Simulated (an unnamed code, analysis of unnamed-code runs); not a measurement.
# Formation energy and levels of the substitutional impurity Ca_B in BP (F-43m)

Charge states of Ca_B in BP (F-43m), set against the band edges. Model: a cell of 64 host atoms with 1 B taken out and 1 Ca put in.

Calculated with the unnamed code; place-levels on LDA runs: charge-transition levels and formation energies with image-charge correction and potential alignment at the atomic sites.

## Step 1: The starting structure

The cell holds 64 atoms: 31 B, 32 P and 1 Ca. Its edges and angles: a = 8.981 Å, b = 8.981 Å, c = 8.981 Å, α = 90.0°, β = 90.0°, γ = 90.0°. It derives from BP (space group F-43m). Nearest the centre at fractional (0.500, 0.500, 0.500): Ca57 at 0.00 Å, P8 at 1.94 Å, P53 at 1.94 Å, P31 at 1.94 Å, P46 at 1.94 Å, B27 at 3.18 Å, B19 at 3.18 Å, B12 at 3.18 Å.

The host's dielectric constants go in as inputs: 9.30 for the electrons alone, 9.45 with the ions, computed on the host (DFPT, PBEsol, on the LDA cell), and a cell off the functional's own equilibrium shifts the ionic part.

The cell's shortest repeat is 9.0 Å.

## Step 2: Charge states

A transition level is the Fermi level at which two charge states cost the same, so each charge needs its own total energy, at its own relaxed structure.

Random displacements of about 0.05 Å break the site symmetry at the start, so that the relaxation can reach a distorted minimum if there is one. Forces are taken at the zone centre alone. The cell holds 1 electron more than the neutral one, with a uniform background that keeps it neutral on the whole.

The sampling was tested on the host first: at the k-points planned (1x1x1 Gamma-centred) its energy lies 0.111 eV an atom from the dense-mesh value, so the final energies take a denser sampling.

One of the inputs; charge, spin and start change from state to state.

The input, qm1.relax_smeared/input.yaml:

```yaml
crystal:
  lattice:
    - [8.98063008, 0.0, 0.0]
    - [0.0, 0.0, -8.98063008]
    - [0.0, 8.98063008, 0.0]
  atoms:
    - { symbol: B, position: [0.0, 0.0, 0.0] }
    - { symbol: B, position: [0.0, 0.25, 0.25] }
[... 5 atom lines left out ...]
    - { symbol: P, position: [0.375, 0.375, 0.375] }
[... 3 atom lines left out ...]
    - { symbol: B, position: [0.25, 0.25, 0.5] }
[... 6 atom lines left out ...]
    - { symbol: B, position: [0.25, 0.5, 0.25] }
[... 4 atom lines left out ...]
    - { symbol: P, position: [0.375, 0.875, 0.375] }
[... 2 atom lines left out ...]
    - { symbol: B, position: [0.25, 0.5, 0.75] }
    - { symbol: B, position: [0.25, 0.75, 0.5] }
[... 2 atom lines left out ...]
    - { symbol: P, position: [0.375, 0.625, 0.625] }
[... 2 atom lines left out ...]
    - { symbol: B, position: [0.5, 0.25, 0.25] }
[... 7 atom lines left out ...]
    - { symbol: B, position: [0.5, 0.25, 0.75] }
[... 1 atom line left out ...]
    - { symbol: B, position: [0.75, 0.25, 0.5] }
[... 1 atom line left out ...]
    - { symbol: P, position: [0.625, 0.375, 0.625] }
[... 3 atom lines left out ...]
    - { symbol: B, position: [0.5, 0.75, 0.25] }
    - { symbol: B, position: [0.75, 0.5, 0.25] }
[... 1 atom line left out ...]
    - { symbol: P, position: [0.625, 0.625, 0.375] }
[... 3 atom lines left out ...]
    - { symbol: Ca, position: [0.5, 0.5, 0.5] }
    - { symbol: B, position: [0.5, 0.75, 0.75] }
    - { symbol: B, position: [0.75, 0.5, 0.75] }
    - { symbol: B, position: [0.75, 0.75, 0.5] }
    - { symbol: P, position: [0.625, 0.625, 0.875] }
[... 1 atom line left out ...]
    - { symbol: P, position: [0.875, 0.625, 0.625] }
    - { symbol: P, position: [0.875, 0.875, 0.875] }
  host:
    repeats: [2, 2, 2]
    atoms:
      - { symbol: B, position: [0.0, 0.0, 0.0] }
      - { symbol: B, position: [0.0, 0.5, 0.5] }
      # ... 6 more atoms of the perfect host
total_charge: -1
basis:
  ecutwfc: 420
  xc_grid: 2
hamiltonian:
  xc: lda
kpoints:
  mp_grid: { grid: [1, 1, 1] }
scf:
  occupations: { method: fermi_dirac, width: 0.01 }
  max_iter: 80
output:
  forces: true
  charged_corrections:
    epsilon: 9.3
    static_epsilon: 9.45
    defect_position: [0.5, 0.5, 0.5]
relax:
  f_tol: 0.01
  max_steps: 80
  random_displacement: { amplitude: 0.05, seed: 19 }
checkpoint:
  write: "../qm1.relax_smeared.run"
  compress: false
  write_wavefunctions: true
  write_every: 100000
```

The run is started by

```console
$ dft run input.yaml --threads 4 --pin off --max-ram 7536MiB --backend cpu --events-out ev --progress --plain --runs-dir out
```

The relaxed structure is kept and the sampling changed to a 2×2×2 shifted mesh.

The run of this state that the levels use, under LDA:

The input, qm1.point/input.yaml:

```yaml
crystal:
  checkpoint: "../qm1.relax_smeared.run"
  host: checkpoint
total_charge: -1
basis:
  ecutwfc: 420
  xc_grid: 2
hamiltonian:
  xc: lda
kpoints:
  mp_grid: { grid: [2, 2, 2], shift: [0.5, 0.5, 0.5] }
scf:
  occupations: { method: fermi_dirac, width: 0.01 }
  max_iter: 80
output:
  forces: true
  eigenvalues: true
  charged_corrections:
    epsilon: 9.3
    static_epsilon: 9.45
    defect_position: [0.5, 0.5, 0.5]
  eigenstates: { localisation: true }
  populations: true
  band_densities: [{ bands: [v1, v1] }, { bands: [c1, c1] }]
  write_density: true
  write_potential: true
  volumetric_format: npy
checkpoint:
  write: "../qm1.point.run"
  compress: false
  write_wavefunctions: false
  write_every: 100000
```

Relaxations under LDA at the zone centre alone; times on 4 threads of Arm Neoverse V1, shared host:

```csv
charge,moment (μB),occupations,outcome,steps,largest displacement against the far atoms (Å),time
0,1,fermi-dirac,converged,15,0.77,85 s
−1,0,fermi-dirac,converged,12,0.80,36 s
−1,2,fermi-dirac,converged,14,0.81,83 s
```

Single points under LDA at a 2×2×2 shifted mesh; times on 4 threads of Arm Neoverse V1, shared host:

```csv
charge,moment (μB),occupations,outcome,time
0,1,fermi-dirac,converged,1.7 min
−1,0,fermi-dirac,converged,44 s
−1,2,fermi-dirac,converged,1.9 min
```

Distances (Å) from Ca57 to the nearest atoms after relaxation with LDA:

```csv
charge,moment (μB),1.,2.,3.,4.,5.,6.
−1,0,P 2.46,P 2.46,P 2.46,P 2.64,B 2.65,B 2.65
−1,2,P 2.42,P 2.42,P 2.56,P 2.56,B 2.77,B 2.77
0,1,P 2.44,P 2.44,P 2.46,B 2.64,B 2.64,P 2.65
```

## Step 3: place-levels, LDA

A charged cell interacts with its images and the background, and its potential has another zero than the host's. place-levels removes the first by a point-charge model, screened by the static dielectric constant since the ions have relaxed around the charge, and the second by comparing potentials at atoms far from the defect.

The host is a run of the defect-free crystal in the same cutoffs, grids and k-points, so that basis and sampling errors cancel in part in the differences. The host is run in a cell of 8 atoms on a matching mesh. Its band edges are searched through the zone by a band path, so the gap is smaller than, or equal to, that on the mesh. Chemical potentials are energies per atom of B (alpha-rhombohedral (B12)) and Ca (fcc), run with the same functional and cutoff.

The input, levels.point.yaml:

```yaml
host:
  run: host.point.run
states: [q0_M1.point.run, qm1.point.run, qm1_M2.point.run]
geometry_from:
  q0_M1.point.run: q0_M1.relax_smeared.run
  qm1.point.run: qm1.relax_smeared.run
  qm1_M2.point.run: qm1_M2.relax_smeared.run
chemical_potentials:
  B:
    energy: -149.773834
    dataset: "<sha256 of the dataset>"
  Ca:
    energy: -1772.602463
    dataset: <sha256 of the dataset>
epsilon: 9.3
static_epsilon: 9.45
vertical:
  - { from: qm1.point.run, to: qm1.point_neutral.run }
  - { from: qm1_M2.point.run, to: qm1_M2.point_neutral.run }
```

The run is started by

```console
$ dft place-levels levels.point.yaml -- --threads 4 --pin off --max-ram 7536MiB
```

Numbers of over 12 decimals in the logs are rounded to 6 here.

Output:

```text
[... repeated set-up lines and file paths are left out, and long positions are rounded to six places ...]
(0/-1) 0.641 eV above the valence edge, 0.504 eV under the conduction edge
formation energy of charge 0: +5.610 eV with the Fermi level at the valence edge
formation energy of charge -1: +6.251 eV with the Fermi level at the valence edge
vertical -1 to 0: no energy, since no alignment is typed
  the change from vertical[0].from (qm1.point.run) to vertical[0].to (qm1.point_neutral.run): by its potential at epsilon 9.3 it stands at 0.672 0.579 0.579, with an rms radius of about 4.4 Å (2.0 2.8 2.8 Å across the planes of the cell's vectors); [...]
vertical -1 to 0: no energy, since no alignment is typed
  the change from vertical[1].from (qm1_M2.point.run) to vertical[1].to (qm1_M2.point_neutral.run): by its potential at epsilon 9.3 it stands at 0.498 0.235 0.501, with an rms radius of about 6.2 Å (4.0 2.7 4.0 Å across the planes of the cell's vectors); [...]
  edges by lda, gap 1.144 eV; the host is sampled to repeats of 25.40 Å
  the defect's cells are sampled to repeats of 25.40 Å, like sampling
  charge 0: +0.000 eV for its dipole among its images, +0.000 omitted
  charge -1: -29659.4818 eV with its correction of -0.101 eV, at epsilon 9.45, aligned at sites: +0.3421 eV, mean over 35 atomic sites at or beyond 4.49 Å from the defect at [0.5000, 0.5000, 0.5000], with +0.000000 for the charge's moments and without [...]
  charge -1: states[2] (qm1_M2.point.run) stands 0.962 eV higher, with a moment of 2.00 μB against 0.00
  states[2] (qm1_M2.point.run): levels filled in part (TS 0.003 eV): its energy is of no whole electron's
  of states[0] (q0_M1.point.run): its alignment with the host at atomic sites is doubtful: the mean over the far sites moves by -0.1733 eV from their farther parts to their nearer, more than 0.05 eV. [...]
  of states[1] (qm1.point.run): it parts from the run at its places by a charge that spreads by about 2.8 Å along one vector (1.6 Å or more is wide), by its potential at epsilon 9.3, taken for that of held ions (one typed too small widens it), where the cell [...]
  of states[2] (qm1_M2.point.run): it parts from the run at its places by a charge that spreads by about 4 Å along one vector (1.6 Å or more is wide), by its potential at epsilon 9.3, taken for that of held ions (one typed too small widens it), where the cell [...]
  of vertical[0].from (qm1.point.run): its displacements don't fall off away from the defect: farther atoms stand 0.029 Å off the host's places. [...]
  of vertical[0].to (qm1.point_neutral.run): its displacements don't fall off away from the defect: farther atoms stand 0.029 Å off the host's places. [...]
  vertical[1].from (qm1_M2.point.run): levels filled in part (TS 0.003 eV): its energy is of no whole electron's
  of vertical[1].from (qm1_M2.point.run): its displacements don't fall off away from the defect: farther atoms stand 0.022 Å off the host's places. [...]
  of vertical[1].to (qm1_M2.point_neutral.run): its displacements don't fall off away from the defect: farther atoms stand 0.022 Å off the host's places. [...]
```

Elapsed: 0.35 s, on 4 threads of Arm Neoverse V1, shared host.

Levels between the charges placed, in eV above the valence top:

```csv
,gap (eV),(0/−1)
LDA,1.14,0.64
```

Corrections by state:

```csv
charge,moment (μB),image terms and alignment (eV),band filling (eV),ε used,"over the lowest of its charge, as the program ranks them, band filling apart (eV)"
0,1.0,0.000,-,-,0.000
−1,0.0,-0.101,-,9.45,0.000
−1,2.0,-0.097,-,9.45,0.962
```

The charged structures listed were also run neutral, and place-levels reads from each pair, by the potential or the spins, how wide the charge is by which they differ; that can be the carrier of either run.

```csv
charge,rms radius (Å),spread where it is widest against the cell (Å),wide from (Å),reading
−1,4.4,2.79,1.56,wide
```

The neutral runs of these pairs need not share the spin of the lowest neutral state, and very wide values only mean spread over the cell.

From the program's caveats on the states, each cut to its opening words:

- charge 0 (1 μB): its alignment with the host at atomic sites is doubtful: the mean over the far sites moves by -0.1733 eV from their farther parts to their nearer, more than [...]
- charge 0 (1 μB): its displacements don't fall off away from the defect: farther atoms stand 0.026 Å off the host's places
- charge 0 (1 μB): its moments are held at its close (magnetization.spin_locking), by a field of 0.044 eV a Bohr magneton, and its energy and levels are of the state that this [...]
- charge −1: it parts from the run at its places by a charge that spreads by about 2.8 Å along one vector (1.6 Å or more is wide), by its potential at epsilon 9.3, taken [...]
- charge −1: its alignment with the host at atomic sites is doubtful: the mean over the far sites moves by -0.2394 eV from their farther parts to their nearer, more than [...]
- charge −1: the host's ions (past the first shell or, of a walk that freed a part, those that it held) aren't shown at rest: they stand up to 0.087 Å off their sites, [...]
- charge −1: its displacements don't fall off away from the defect: farther atoms stand 0.029 Å off the host's places
- charge −1 (2 μB): it parts from the run at its places by a charge that spreads by about 4 Å along one vector (1.6 Å or more is wide), by its potential at epsilon 9.3, taken for [...]
- charge −1 (2 μB): its alignment with the host at atomic sites is doubtful: the mean over the far sites moves by -0.1933 eV from their farther parts to their nearer, more than [...]
- charge −1 (2 μB): the host's ions (past the first shell or, of a walk that freed a part, those that it held) aren't shown at rest: they stand up to 0.101 Å off their sites, [...]
- charge −1 (2 μB): its displacements don't fall off away from the defect: farther atoms stand 0.022 Å off the host's places
- charge −1 (2 μB): its moments are held at its close (magnetization.spin_locking), by a field of 0.599 eV a Bohr magneton, and its energy and levels are of the state that this [...]

The host's formation energy from the elements is -0.453 eV per atom; it sets how far the chemical potentials can move.

Limit set by the element alone; other compounds of these elements are not counted. Chemical potentials from the elements' reference states: B 0.00 eV, P -0.91 eV, Ca 0.00 eV. Formation energy by charge state (B-rich; gap 1.14 eV):

```csv
charge,at valence top (eV),at conduction bottom (eV),correction included (eV)
0,5.61,5.61,0.00
−1,6.25,5.11,-0.10
```

Fermi level (eV), lowest formation energy (eV) and a bar from the least value:
```
     0.00       5.61 ##############################
     0.10       5.61 ##############################
     0.21       5.61 ##############################
     0.31       5.61 ##############################
     0.42       5.61 ##############################
     0.52       5.61 ##############################
     0.62       5.61 ##############################
     0.73       5.52 #########################
     0.83       5.42 ###################
     0.94       5.31 ############
     1.04       5.21 ######
     1.14       5.11
```

Limit set by the element alone; other compounds of these elements are not counted. Chemical potentials from the elements' reference states: P 0.00 eV, B -0.91 eV, Ca 0.00 eV. Formation energy by charge state (P-rich; gap 1.14 eV):

```csv
charge,at valence top (eV),at conduction bottom (eV),correction included (eV)
0,4.71,4.71,0.00
−1,5.35,4.20,-0.10
```

Fermi level (eV), lowest formation energy (eV) and a bar from the least value:
```
     0.00       4.71 ##############################
     0.10       4.71 ##############################
     0.21       4.71 ##############################
     0.31       4.71 ##############################
     0.42       4.71 ##############################
     0.52       4.71 ##############################
     0.62       4.71 ##############################
     0.73       4.62 #########################
     0.83       4.51 ###################
     0.94       4.41 ############
     1.04       4.31 ######
     1.14       4.20
```

## Step 4: A changed set-up

The levels are placed again with one choice changed, to see how much they rest on it.

levels.try0.yaml is levels.point.yaml with these lines changed:

```diff
-epsilon: 9.3
-static_epsilon: 9.45
+epsilon: 500.0
+static_epsilon: 500.0
```

The run is started by

```console
$ dft place-levels levels.try0.yaml -- --threads 4 --pin off --max-ram 7536MiB
```

Output:

```text
(0/-1) 0.488 eV above the valence edge, 0.656 eV under the conduction edge
formation energy of charge 0: +5.610 eV with the Fermi level at the valence edge
formation energy of charge -1: +6.099 eV with the Fermi level at the valence edge
vertical -1 to 0: no energy, since no alignment is typed
vertical -1 to 0: no energy, since no alignment is typed
  edges by lda, gap 1.144 eV; the host is sampled to repeats of 25.40 Å
[... the lines on each state left out ...]
```

Wall time 0.33 s (4 threads of Arm Neoverse V1, shared host).

The change: a very large dielectric constant, which removes the point-charge term and changes the alignment.

Levels in eV above the valence top; the changed ones are not the defect's:

```csv
,gap (eV),(0/−1)
changed,1.14,0.49
as set up,1.14,0.64
```

The largest shift is 0.15 eV.

## Step 5: What came out

* gap of the host: 1.14 eV (LDA)
* level (0/minus 1): 0.64 eV above the valence top
* lowest of the charges placed, just above the valence top (0.02 eV): 0
* lowest of the charges placed, just below the conduction bottom (0.02 eV): −1
* lowest formation energy at mid-gap of the charges run, B-rich: 5.61 eV
* lowest formation energy at mid-gap of the charges run, P-rich: 4.71 eV

**Reading.** Of the charges placed (−1 and 0), the lowest changes at 0.64 eV (0/−1) above the valence top, in a gap of 1.14 eV. Charges above 0 and below −1 were not placed, so these runs say nothing of levels that involve them. States placed: 0 at 1 μB; −1 at 0 μB and 2 μB. Other spin states or structures, where not listed, weren't placed. Ca is taken at its element; compounds, which aren't counted here, bound the chemical potentials and would shift these formation energies. The program doubts the alignment of potentials for at least one state, a sign that the cell is small. Limits: the images are only 9.0 Å apart; LDA makes the gap too small and tends to spread out bound carriers; force components of up to 0.39 eV/Å remain in a run at the final settings.

[Logs are printed without paths, hosts, clocks, repeated set-up lines and the standing remarks that a program may print on its own settings, such as how far it seeks lower states.]

[Hosts, paths, dates, database ids (printed as entryN), source tags and the programs' standing remarks are cut or masked in the printed files.]

[Where a table of states has a column of steps, it counts the stored structures, which are thinned; the runs took as many ionic steps or more.]

[A defect's name tells the site on which it was built; relaxed atoms can leave that site.]

[For some hosts the program warned that the k-mesh of the response run may be too coarse for force constants and the static dielectric constant; such warnings are not shown here.]
